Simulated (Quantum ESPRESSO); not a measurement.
## GdS: exchange couplings by hand from total energies

Aim: get Heisenberg couplings of GdS from the energies of collinear orders, with pencil and paper, and test them on an order left out of the fit.

Program: Quantum ESPRESSO 7.5. Level of theory: PBE with U = 6 eV on Gd f (atomic projectors); plane waves with SSSP 1.3 efficiency PBE potentials, no spin-orbit coupling. Results are calculated unless marked as measured.

### 1. The starting structure

Symmetry: Fm-3m, No. 225, cubic system. The conventional cell has a = 5.591 Å, b = 5.591 Å, c = 5.591 Å, α = 90.00°, β = 90.00°, γ = 90.00°. Nearest to Gd lie 6 S at 2.80 Å. S has 6 Gd at 2.80 Å nearest. Farther neighbours and most contacts between anions are not listed.

The cell comes from Materials Project 2023-11-01, a database of computed structures, and need not be the stable phase.

### 2. The parallel order

All energies count from this run.

File pw.in:

```
&CONTROL
  calculation = 'scf'
  prefix = 'pwscf'
  outdir = './tmp'
  pseudo_dir = './pseudo'
  disk_io = 'nowf'
/
&SYSTEM
  ibrav = 0
  celldm(1) = 8
  nat = 2
  ntyp = 2
  ecutwfc = 50
  ecutrho = 400
  nbnd = 22
  occupations = 'smearing'
  smearing = 'fd'
  degauss = 0.00367493
  nspin = 2
  starting_magnetization(1) = 0.3889
  starting_magnetization(2) = 0
/
&ELECTRONS
  conv_thr = 4d-09
  electron_maxstep = 150
  mixing_beta = 0.3
/
ATOMIC_SPECIES
Gd    157.2500 Gd.paw.z_18.atompaw.wentzcovitch.v1.2.upf
S      32.0600 s_pbe_v1.4.uspp.F.UPF
CELL_PARAMETERS alat
   0.0000000000000    0.6603644154313    0.6603644154313
   0.6603644154313    0.0000000000000    0.6603644154313
   0.6603644154313    0.6603644154313    0.0000000000000
ATOMIC_POSITIONS crystal
Gd      0.0000000000    0.0000000000    0.0000000000
S       0.5000000000    0.5000000000    0.5000000000
K_POINTS automatic
8 8 8 0 0 0
HUBBARD {atomic}
U Gd-4f 6.0000
```

Run with:

```sh
$ OMP_NUM_THREADS=1 mpirun -n 4 pw.x -nk 4 -in pw.in > pw.out
```

The program printed:

```text
Program PWSCF v.7.5 starts
     [... lines left out ...]
     number of atoms/cell      =            2
     [... lines left out ...]
     number of electrons       =        24.00
     number of Kohn-Sham states=           22
     kinetic-energy cutoff     =      50.0000  Ry
     charge density cutoff     =     400.0000  Ry
     scf convergence threshold =      4.0E-09
     [... lines left out ...]
     48 Sym. Ops., with inversion, found
     [... lines left out ...]
     number of k points=    29  Fermi-Dirac smearing, width (Ry)=  0.0037
     [... lines left out ...]
     iteration # 11     ecut=    50.00 Ry     beta= 0.30
     [... lines left out ...]
     Magnetic moment per site  (integrated on atomic sphere of radius R)
     atom   1 (R=0.272)  charge= 15.1866  magn=  7.0625
     atom   2 (R=0.272)  charge=  5.2301  magn= -0.0319
     [... lines left out ...]
     Tr[ns(  1)] (up, down, total) =   7.00981  0.04027  7.05008
     [... lines left out ...]
     the Fermi energy is    13.9072 ev
!    total energy              =    -708.37922397 Ry
     estimated scf accuracy    <          1.2E-09 Ry
     smearing contrib. (-TS)   =      -0.00058899 Ry
     [... lines left out ...]
     total magnetization       =     7.25 Bohr mag/cell
     absolute magnetization    =     7.32 Bohr mag/cell
     convergence has been achieved in  11 iterations
   JOB DONE.
```

Elapsed: 17 s, on 4 MPI ranks of Intel Xeon 6975P-C (Granite Rapids), shared host; peak memory 0.88 GiB.

Spin moment in the atom's sphere by atom:

| atom | spin moment in the atom's sphere (μB) |
| --- | --- |
| Gd1 | 7.06 |
| S2 | -0.03 |

Numbers from this step:

```yaml
smearing_term_ts: 0.008014 eV
magnetization: 7.248 μB
absolute_magnetization: 7.319 μB
final_state: ferromagnetic
```

### 3. The orders used for the fit

The other orders were run with the same settings, on meshes that hold the same points. Free energies are divided by the number of Gd atoms; q is in fractions of the reciprocal vectors of the first run's cell.

| order | atoms | mesh | free energy (eV) | eV per Gd | largest moment (μB) |
| --- | --- | --- | --- | --- | --- |
| F + | 2 | 8×8×8 | -9637.9903 | -9637.9903 | 7.06 |
| AF q=(0,0,1/2) +- | 4 | 8×8×4 | -19276.0200 | -9638.0100 | 7.08 |

### 4. Counting neighbours

With E = −Σ J e_i·e_j over ordered pairs of unit vectors, turning a neighbour from parallel to opposed costs 2J a Gd atom. So an order lies 2 Σ n J over the parallel one, n being the opposed neighbours in each shell.

| shell | distance (Å) | neighbours | opposed in AF q=(0,0,1/2) +- | opposed in AF q=(0,1/2,1/2) +- |
| --- | --- | --- | --- | --- |
| J1 | 3.95 | 12 | 6 | 8 |
| J2 | 5.59 | 6 | 6 | 0 |

Only J1 is kept, as an effective coupling that takes up all reversed shells.

### 5. Solving

```
2 × 6 × J1 = -19.7 meV    (AF q=(0,0,1/2) +-)
J1 = -1.64 meV
```

### 6. The test

The couplings now give the orders that were left out:

```
2 × 8 × (-1.64) = -26.2 meV    (AF q=(0,1/2,1/2) +-)
```

The runs themselves:

| order | atoms | mesh | free energy (eV) | eV per Gd | largest moment (μB) | over the parallel order (meV) | foretold (meV) |
| --- | --- | --- | --- | --- | --- | --- | --- |
| AF q=(0,1/2,1/2) +- | 4 | 8×4×8 | -19275.9812 | -9637.9906 | 7.04 | -0.3 | -26.2 |

### 7. One more shell

One way to take up the miss is the next shell. Both differences then fix both couplings, and no order is left for a test.

```
2 × 6 × J1 + 2 × 6 × J2 = -19.7 meV    (AF q=(0,0,1/2) +-)
2 × 8 × J1 = -0.3 meV    (AF q=(0,1/2,1/2) +-)
J1 = -0.02 meV
J2 = -1.62 meV
```

### 8. Mean-field temperature

```
gain of AF q=(0,0,1/2) +- over disorder = (12 − 2 × 6) × (-0.02) + (6 − 2 × 6) × (-1.62) = 9.7 meV
T = 2 × 9.7 / (3 × 0.08617) = 75 K
```

### 9. What came out

* effective J1 (Gd–Gd at 3.95 Å): -1.64 meV
* largest miss on the orders left out: 26 meV
* J1 with two shells: -0.02 meV
* J2 with two shells: -1.62 meV
* mean-field ordering temperature: 75 K

What this shows: The model misses the order left out by 26 meV, 132 % of the largest energy difference, so it fails: these couplings alone don't describe the crystal. With the next shell added the couplings are J1 = -0.02 and J2 = -1.62 meV, untested. The largest moment changes by 0.53 % between the orders. Shells that were dropped are folded into the couplings or show in the miss. Mean field overstates the temperature of the model, and classical spins understate it for small quantum spins, by up to the factor (S+1)/S. The 4f shell is half filled, so the spin-only picture is fair.

[Logs and program files are shortened in this print: banners, set-up blocks, solver, clock and traceback lines can be left out without a mark of their own.]

[Logs are printed without paths, hosts, clocks, repeated set-up lines and the standing remarks that a program may print on its own settings, such as how far it seeks lower states.]

[Hosts, paths, dates, database ids (printed as entryN), source tags and the programs' standing remarks are cut or masked in the printed files.]

[Where a cell is said to come from a database of computed structures, the database is the Materials Project.]
